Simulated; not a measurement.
**Quasiparticle gap of GaS (layers cut from the bulk crystal)**

Aim: the quasiparticle gap of GaS (layers cut from the bulk crystal), starting from PBE.

Method: PBE, then G0W0 on it, plane waves, PAW.

Most raw output is cut from this account.

## 1. Set-up

The cell holds 8 atoms: 4 S and 4 Ga. Its edges and angles: a = 3.585 Å, b = 3.585 Å, c = 52.000 Å, α = 90.0°, β = 90.0°, γ = 120.0°. It derives from GaS. Regions: layer 1, 4 atoms (2 S and 2 Ga); layer 2, 4 atoms (2 S and 2 Ga). Vacuum lies along c.

As a file:

```cif
data_structure
_symmetry_space_group_name_H-M 'P 1'
_symmetry_Int_Tables_number 1
_cell_length_a 3.5850
_cell_length_b 3.5850
_cell_length_c 52.0000
_cell_angle_alpha 90.000
_cell_angle_beta 90.000
_cell_angle_gamma 120.000
_cell_volume 578.78
loop_
_atom_site_label
_atom_site_type_symbol
_atom_site_fract_x
_atom_site_fract_y
_atom_site_fract_z
_atom_site_occupancy
S1 S 0.66667 0.33333 0.38077 1
Ga2 Ga 0.33333 0.66667 0.40163 1
Ga3 Ga 0.33333 0.66667 0.44933 1
S4 S 0.66667 0.33333 0.47019 1
S5 S 0.33333 0.66667 0.52981 1
Ga6 Ga 0.66667 0.33333 0.55067 1
Ga7 Ga 0.66667 0.33333 0.59837 1
S8 S 0.33333 0.66667 0.61923 1
```

The start is a generated structure, not a measured one. At the settings of the band run the largest force is still 0.08 eV/Å. The Coulomb interaction is cut off across the vacuum.

## 2. Relaxation

The structure is relaxed first.

This step: DFT, PBE-D3(BJ), plane waves, PAW; PAW set soft_1.

Input file input.yaml:

```yaml
crystal:
  lattice:
    - [3.585, 0.0, 0.0]
    - [-1.7925, 3.1047010726, 0.0]
    - [0.0, 0.0, 52.0]
  atoms:
    - { symbol: S, position: [0.66666667, 0.33333333, 0.3807692268] }
    - { symbol: Ga, position: [0.33333333, 0.66666667, 0.4016346174] }
    - { symbol: Ga, position: [0.33333333, 0.66666667, 0.4493269202] }
    - { symbol: S, position: [0.66666667, 0.33333333, 0.4701923108] }
    - { symbol: S, position: [0.33333333, 0.66666667, 0.5298076892] }
    - { symbol: Ga, position: [0.66666667, 0.33333333, 0.5506730798] }
    - { symbol: Ga, position: [0.66666667, 0.33333333, 0.5983653826] }
    - { symbol: S, position: [0.33333333, 0.66666667, 0.6192307732] }
  periodic: [true, true, false]
kpoints:
  mp_grid: { grid: [6, 6, 1] }
hamiltonian:
  xc: pbe
  dispersion: d3bj
  pseudopotentials: { kind: paw, paw: { folder: soft_1 } }
scf:
  occupations: { method: fermi_dirac, width: 0.02 }
relax:
  f_tol: 0.01
  max_steps: 100
  cell: {}
```

The run is started by

```console
dft run input.yaml --threads 4 --pin off --max-ram 17510MiB --backend cpu --events-out ev --progress --plain --runs-dir out
```

Wall time 18 s (4 threads of Arm Neoverse V2, shared host); peak memory 1.1 GiB; 69 s of CPU time.

Step by step:

```tsv
step	energy less that of the first step (eV)	largest force component (eV/Å)	volume (Å³)
1	0.0000	0.2801	578.78
2	-0.0075	0.0360	580.34
3	-0.0077	0.0215	580.84
4	-0.0077	0.0048	582.09
5	-0.0079	0.0007	581.26
6*	-0.0080	0.0008	581.26
```

Relaxation steps marked * repeat the geometry before them on a plane-wave basis chosen anew for their cell, so energy and pressure can jump there.

Forces are held to the 12 operations that the run works with; a distortion that breaks them can't arise in this run.

```tsv
cell as run	before	after	change
a (Å)	3.585	3.593	+0.2 %
b (Å)	3.585	3.593	+0.2 %
```

The atoms that moved most (Å, along periodic axes as changes of fractional coordinates times the final cell, across vacuum about the mean position):

```tsv
atom	dx	dy	dz	length
Ga2	0.000	0.000	0.025	0.025
Ga7	0.000	0.000	-0.025	0.025
S8	0.000	0.000	-0.019	0.019
S1	0.000	0.000	0.019	0.019
Ga3	0.000	0.000	-0.005	0.005
Ga6	0.000	0.000	0.005	0.005
```

## 3. The PBE band structure

Levels along a band path and on the mesh show where this functional puts the band edges.

This step: DFT, PBE, plane waves, PAW; PAW set soft_1.

The cell differs from the one that the last finished run ended in (c 52.000 → 47.900 Å).

Input file input.yaml:

```yaml
crystal:
  lattice:
    - [3.5926900727, 0.0, 0.0]
    - [-1.7963450364, 3.1113608709, 0.0]
    - [0.0, 0.0, 47.9]
  atoms:
    - { symbol: S, position: [0.6666666667, 0.3333333333, 0.3709528429] }
    - { symbol: Ga, position: [0.3333333333, 0.6666666667, 0.3937448396] }
    - { symbol: Ga, position: [0.3333333333, 0.6666666667, 0.4448805094] }
    - { symbol: S, position: [0.6666666667, 0.3333333333, 0.4675880382] }
    - { symbol: S, position: [0.3333333333, 0.6666666667, 0.5324119618] }
    - { symbol: Ga, position: [0.6666666667, 0.3333333333, 0.5551194906] }
    - { symbol: Ga, position: [0.6666666667, 0.3333333333, 0.6062551604] }
    - { symbol: S, position: [0.3333333333, 0.6666666667, 0.6290471571] }
  periodic: [true, true, false]
kpoints:
  mp_grid: { grid: [6, 6, 1] }
  band_path:
    path:
      - [0, 0, 0]
      - [0.5, 0, 0]
      - [0.3333333333333, 0.3333333333333, 0]
      - [0, 0, 0]
    npoints: 10
hamiltonian:
  xc: pbe
  pseudopotentials: { kind: paw, paw: { folder: soft_1 } }
scf:
  occupations: { method: fermi_dirac, width: 0.02 }
  n_extra_bands: 6
output:
  eigenvalues: true
  forces: true
  stress: true
  write_density: true
  write_potential: true
  elf: true
  volumetric_format: npy
```

The job ended after 9.1 s (4 threads; peak memory 1 GiB).

This step gave:

```
filled bands                    : 38
gap                             : 2.079 eV
valence top at                  : k = (0.100, 0.000, 0.000)
conduction bottom at            : M
least direct gap                : 2.195 eV
cell height                     : 47.90 Å
thickness between outer atoms   : 12.36 Å
ionisation potential (top face) : 5.947 eV
electron affinity (top face)    : 3.868 eV
```

Over mesh and path the gap is 2.079 eV, from k = (0.100, 0.000, 0.000) to k = (0.500, 0.000, 0.000). The least direct gap found is 2.195 eV, at k = Γ. On the 6×6×1 mesh alone the same run gives 2.108 eV, so that mesh misses an edge of PBE: 2.108 − 2.079 = +0.029 eV. The program's warnings for this run: xc potential rough in thin density.

Electronic bands along the path, in eV, zero at the top of the highest nominally filled band:

```tsv
point	band 35	band 36	band 37	band 38	band 39	band 40	band 41	band 42
Γ	-1.03	-1.03	-0.73	-0.03	2.17	2.54	3.27	3.38
halfway	-1.74	-1.68	-0.51	-0.30	2.80	3.00	3.22	3.26
M	-2.19	-2.05	-1.66	-1.40	2.08	2.24	2.37	2.62
halfway	-2.10	-1.93	-1.61	-1.39	2.65	2.66	3.04	3.34
K	-1.97	-1.97	-1.59	-1.59	2.28	2.54	3.56	3.56
halfway	-2.27	-2.17	-0.52	-0.43	3.37	3.49	3.62	3.72
Γ	-1.03	-1.03	-0.73	-0.03	2.17	2.54	3.27	3.38
```

ELF in the ca plane at fractional y = 0.333, with atoms of S and Ga within 0.2 Å of it. It is the smooth field of the valence electrons, not physical close to the nuclei.

Ten even steps from '0' (0.00) to '9' (0.93), each cell a mean:
```
00000000000000014688888642111236888873002444
00000000000000136899758852000258866997100122
00000000000000247998204762000257501898200111
00000000000000247999416862000258623898100112
00000000000000125799888752101247888985001232
00000000000000002467777532222234777751014565
00000000000000000011233222454322332100046777
00000000000000000000112223454322211000047777
00000000000000000134555322343223455420025777
```
Columns run along c (16.0 Å, from fractional 0.22 to 0.55 of the cell), rows up along a (3.6 Å). Atoms in or near the plane, at fractional coordinates: S at (0.37, 0.67), S at (0.47, 0.67).

Electrostatic potential energy in the ca plane at fractional y = 0.333, with atoms of S and Ga within 0.2 Å of it. With pseudopotentials it is smooth inside the atoms' cores, unlike the true potential.

Ten even steps from '0' (-44 eV) to '9' (0 eV), each cell a mean:
```
99999999999999999998667889999988766899999987
99999999999999999984002789999997200389999986
99999999999999999971010589999985010069999977
99999999999999999972000589999986000179999976
99999999999999999986325789999988522689999986
99999999999999999999888888999888888899999988
99999999999999999999988778898877889999999888
99999999999999999999998778898877889999999888
99999999999999999999988888899888889999999888
```
Columns run along c (16.0 Å, from fractional 0.22 to 0.55 of the cell; values clipped at the 3rd and 97th percentile), rows up along a (3.6 Å). Atoms in or near the plane, at fractional coordinates: S at (0.37, 0.67), S at (0.47, 0.67).

## 4. The quasiparticle correction

G0W0 replaces the xc potential by a self-energy built once from the orbitals of the start. Levels are corrected in the window of bands that the input names, at points of the mesh.

This step: G0W0 on PBE, plane waves, PAW; PAW set soft_1.

input.yaml, the sections that differ from step 3:

```yaml
kpoints:
  mp_grid: { grid: [6, 6, 1] }
scf:
  occupations: { method: fixed }
  convergence: { dr2_threshold: 1.0e-10 }
gw:
  n_empty_bands: 429
  ecut_chi: 50.0
  qp_bands: [v2, c2]
  qp_kpoints: band_edges
  screening: { model: contour_deformation }
# crystal, hamiltonian: as in step 3
# output: removed
```

Elapsed: 4.3 min, on 4 threads; peak memory 3.8 GiB.

Numbers from this step:

```
bands summed                                    : 467
plane waves in the screening matrix             : 415
q-points in the mesh                            : 36
G0W0 gap over the corrected points              : 3.025 eV
k of the valence top                            : 0, 0, 0
k of the conduction bottom                      : 0, -0.5, 0
starting gap on the mesh                        : 2.108 eV
Z at the valence top                            : 0.7666
Z at the conduction bottom                      : 0.7904
least direct G0W0 gap over the corrected points : 3.517 eV
```

Over all 7 irreducible mesh points the G0W0 gap is 3.025 eV, from k = Γ to k = (0.000, -0.500, 0.000). The PBE gap of this run on the mesh is 2.108 eV. The two states that bound the G0W0 gap lie that far apart at the start, so the correction of the gap is 3.025 − 2.108 = +0.917 eV.

Labels follow the order of the start: v1 is the top filled band, c1 the lowest empty one; levels that stay degenerate share a row, the window can cut a multiplet, doubted levels are not marked in this list, bands outside the window were not corrected, and the list may be a part of the corrected levels. The levels before and after the correction (eV, zero at the valence-band top of each column):

```tsv
	conduction bottom	valence top
Kohn-Sham	2.11	0.00
G0W0	3.03	0.00
```

```tsv
	level	occupation	energy (eV)
Kohn-Sham	Γ v2	2	-0.704
Kohn-Sham	Γ v1	2	0.000
Kohn-Sham	Γ c1	0	2.195
Kohn-Sham	Γ c2	0	2.565
Kohn-Sham	(0 -0.5 0) v2	2	-1.632
Kohn-Sham	(0 -0.5 0) v1	2	-1.370
Kohn-Sham	(0 -0.5 0) c1	0	2.108
Kohn-Sham	(0 -0.5 0) c2	0	2.265
G0W0	Γ v2	2	-0.863
G0W0	Γ v1	2	0.000
G0W0	Γ c1	0	3.517
G0W0	Γ c2	0	3.958
G0W0	(0 -0.5 0) v2	2	-1.823
G0W0	(0 -0.5 0) v1	2	-1.521
G0W0	(0 -0.5 0) c1	0	3.025
G0W0	(0 -0.5 0) c2	0	3.459
```

The parts of the quasiparticle energy for the two states that bound the G0W0 gap, in eV on the run's own scale (QP = start + Σx + Σc − Vxc, with Σc at the quasiparticle energy):

```tsv
edge	k	band	start	Σx	Σc	Vxc	Z	QP
valence top	Γ	38	−5.976	−16.826	1.646	−14.757	0.767	−6.398
conduction bottom	(0.000, -0.500, 0.000)	39	−3.868	−8.206	−3.219	−11.920	0.790	−3.373
```

## 5. Spin-orbit coupling

This run has two-component orbitals with spin-orbit coupling.

This step: DFT, PBE with spin-orbit coupling, plane waves, PAW; PAW set soft_1.

Changes to input.yaml since step 4:

```diff
@@ -17,13 +17,25 @@
   mp_grid: { grid: [6, 6, 1] }
+  band_path:
+    path:
+      - [0.0, 0.0, 0.0]
+      - [0.5, 0.0, 0.0]
+      - [0.3333333333, 0.3333333333, 0.0]
+      - [0.1, 0.0, 0.0]
+    npoints: 1
 hamiltonian:
   xc: pbe
-  pseudopotentials: { kind: paw, paw: { folder: soft_1 } }
+  pseudopotentials: { kind: paw_fr, paw: { folder: soft_1 } }
 scf:
   occupations: { method: fixed }
-  convergence: { dr2_threshold: 1.0e-10 }
-gw:
-  n_empty_bands: 429
-  ecut_chi: 50.0
-  qp_bands: [v2, c2]
-  qp_kpoints: band_edges
-  screening: { model: contour_deformation }
+  n_extra_bands: 12
+magnetization:
+  noncollinear: true
+  spin_orbit: true
+output:
+  eigenvalues: true
+  forces: true
+  stress: true
+  write_density: true
+  write_potential: true
+  elf: true
+  volumetric_format: npy
```

It took 49 s on 4 threads; peak memory 2.9 GiB.

Numbers from this step:

| Item | Value |
| --- | --- |
| gap | 2.078 eV |
| valence top at | k = (0.100, 0.000, 0.000) |
| conduction bottom at | M |
| least direct gap | 2.194 eV |
| cell height | 47.90 Å |
| thickness between outer atoms | 12.36 Å |
| ionisation potential (top face) | 5.946 eV |
| electron affinity (top face) | 3.868 eV |

Over mesh and listed points the gap is 2.078 eV, from k = (0.100, 0.000, 0.000) to k = (0.500, 0.000, 0.000). The least direct gap found is 2.194 eV, at k = Γ. On the 6×6×1 mesh alone the same run gives 2.106 eV, so that mesh misses an edge of PBE+SOC: 2.106 − 2.078 = +0.028 eV. PBE+SOC against PBE: 2.078 − 2.079 = −0.001 eV, with the same mesh, set of files (read in its fully relativistic form for the spin-orbit run) and cutoff, and both edges at the same k points. The spin-orbit run sees mesh and listed points alone, so its gap is an upper bound: the coupling can move an edge off these points, and the change over the zone, its sign included where it is small, is not known. The program's warnings for this run: xc potential rough in thin density.

## 6. The runs together

Each gap is the least one over the points named; times are wall times on shared hosts, not benchmarks. A G0W0 time includes the run's own self-consistent start. Runs with listed points see these and the mesh alone, so an edge that moves elsewhere is missed. Rows marked * are further runs, not shown as steps, whose inputs differ from the G0W0 step on the same start in the columns given; solver thresholds can differ too. Symmetry makes (0.500, 0.000, 0.000) and (0.000, -0.500, 0.000) one point.

```tsv
level	mesh	files, cutoff	bands summed, screening	points	gap (eV)	valence top	conduction bottom	least direct gap (eV)	time
PBE	6×6×1	soft_1 PAW, 420 eV	-	mesh and path	2.079	(0.100, 0.000, 0.000)	(0.500, 0.000, 0.000)	2.195	9.1 s
PBE+SOC	6×6×1	soft_1 PAW, 420 eV	-	mesh and listed points	2.078	(0.100, 0.000, 0.000)	(0.500, 0.000, 0.000)	2.194	49 s
G0W0@PBE*	6×6×1	soft_1 PAW, 420 eV	218, 28 eV	all 7 irreducible mesh points	2.953	Γ	(0.000, -0.500, 0.000)	3.499	82 s
G0W0@PBE	6×6×1	soft_1 PAW, 420 eV	467, 50 eV	all 7 irreducible mesh points	3.025	Γ	(0.000, -0.500, 0.000)	3.517	4.3 min
```

## 7. Results

```json
{"PBE gap over mesh and path": "2.079 eV, from k = (0.100, 0.000, 0.000) to k = (0.500, 0.000, 0.000)", "G0W0@PBE gap over all 7 irreducible mesh points": "3.025 eV, from k = Γ to k = (0.000, -0.500, 0.000)", "PBE+SOC gap over mesh and listed points": "2.078 eV", "GW settings": "6×6×1 mesh, 429 empty bands, screening to 50 eV, PAW set soft_1 files", "known limits": "finite bands, screening cutoff and k mesh; no spin-orbit coupling in G0W0; d shells not analysed; screening cutoff under 40 eV in some runs"}
```

Over all 7 irreducible mesh points the G0W0 gap is 3.025 eV, from k = Γ to k = (0.000, -0.500, 0.000). The PBE gap of this run on the mesh is 2.108 eV. The two states that bound the G0W0 gap lie that far apart at the start, so the correction of the gap is 3.025 − 2.108 = +0.917 eV. The valence state moves by −6.398 − (−5.976) = −0.422 eV and the conduction state by −3.373 − (−3.868) = +0.495 eV, on the run's own scale; with 218 bands the edge states move by −0.173 and +0.672 eV, so the split between the edges depends on the bands and cutoff. Over mesh and path, PBE puts the valence top at k = (0.100, 0.000, 0.000), where no G0W0 correction was computed. The G0W0 gap over the whole zone is therefore not known from this run; at its settings it can only be equal to or under the 3.025 eV found, and no correction is carried over from another point. For the start itself the gap is 2.079 eV over mesh and path and 2.108 eV on the mesh of the G0W0 run. From 218 bands and 28 eV to 467 bands and 50 eV the gap moves by 3.025 − 2.953 = +0.072 eV; bands and screening cutoff rise together, so their parts are not told apart. Two runs can't test a law of convergence, so the limit is not known. PBE+SOC against PBE: 2.078 − 2.079 = −0.001 eV, with the same mesh, set of files (read in its fully relativistic form for the spin-orbit run) and cutoff, and both edges at the same k points. The spin-orbit run sees mesh and listed points alone, so its gap is an upper bound: the coupling can move an edge off these points, and the change over the zone, its sign included where it is small, is not known. What spin-orbit coupling does to the G0W0 levels was not computed, so no sum with the G0W0 gap is formed. The G0W0 runs are scalar-relativistic. One-shot GW is known to converge slowly in bands for compounds with shallow d shells. The cell holds Ga; the filling of the d shell and its place against the gap were not analysed here. No pair of G0W0 runs that differ in the mesh alone is shown (6×6×1 is a supercell whose nearest images lie 22 Å apart), so the error from the mesh is not known here. G0W0 is shown with one set of atomic data (soft_1 PAW), so the error from the files is not known here. A screening cutoff under 40 eV is crude: G0W0@PBE with 218 bands at 28 eV.

[Paths, hosts, dates, memory and timing lines, banners, echoed tables and standing remarks are left out of the program output.]

[Logs are printed without paths, hosts, clocks, repeated set-up lines and the standing remarks that a program may print on its own settings, such as how far it seeks lower states.]

[Runs of the session that timed out or met a known fault of the program may be left out.]

[Cells called generated may have been cut or substituted from an entry of the Crystallography Open Database or the Materials Project.]

[Hosts, paths, dates, database ids (printed as entryN), source tags and the programs' standing remarks are cut or masked in the printed files.]
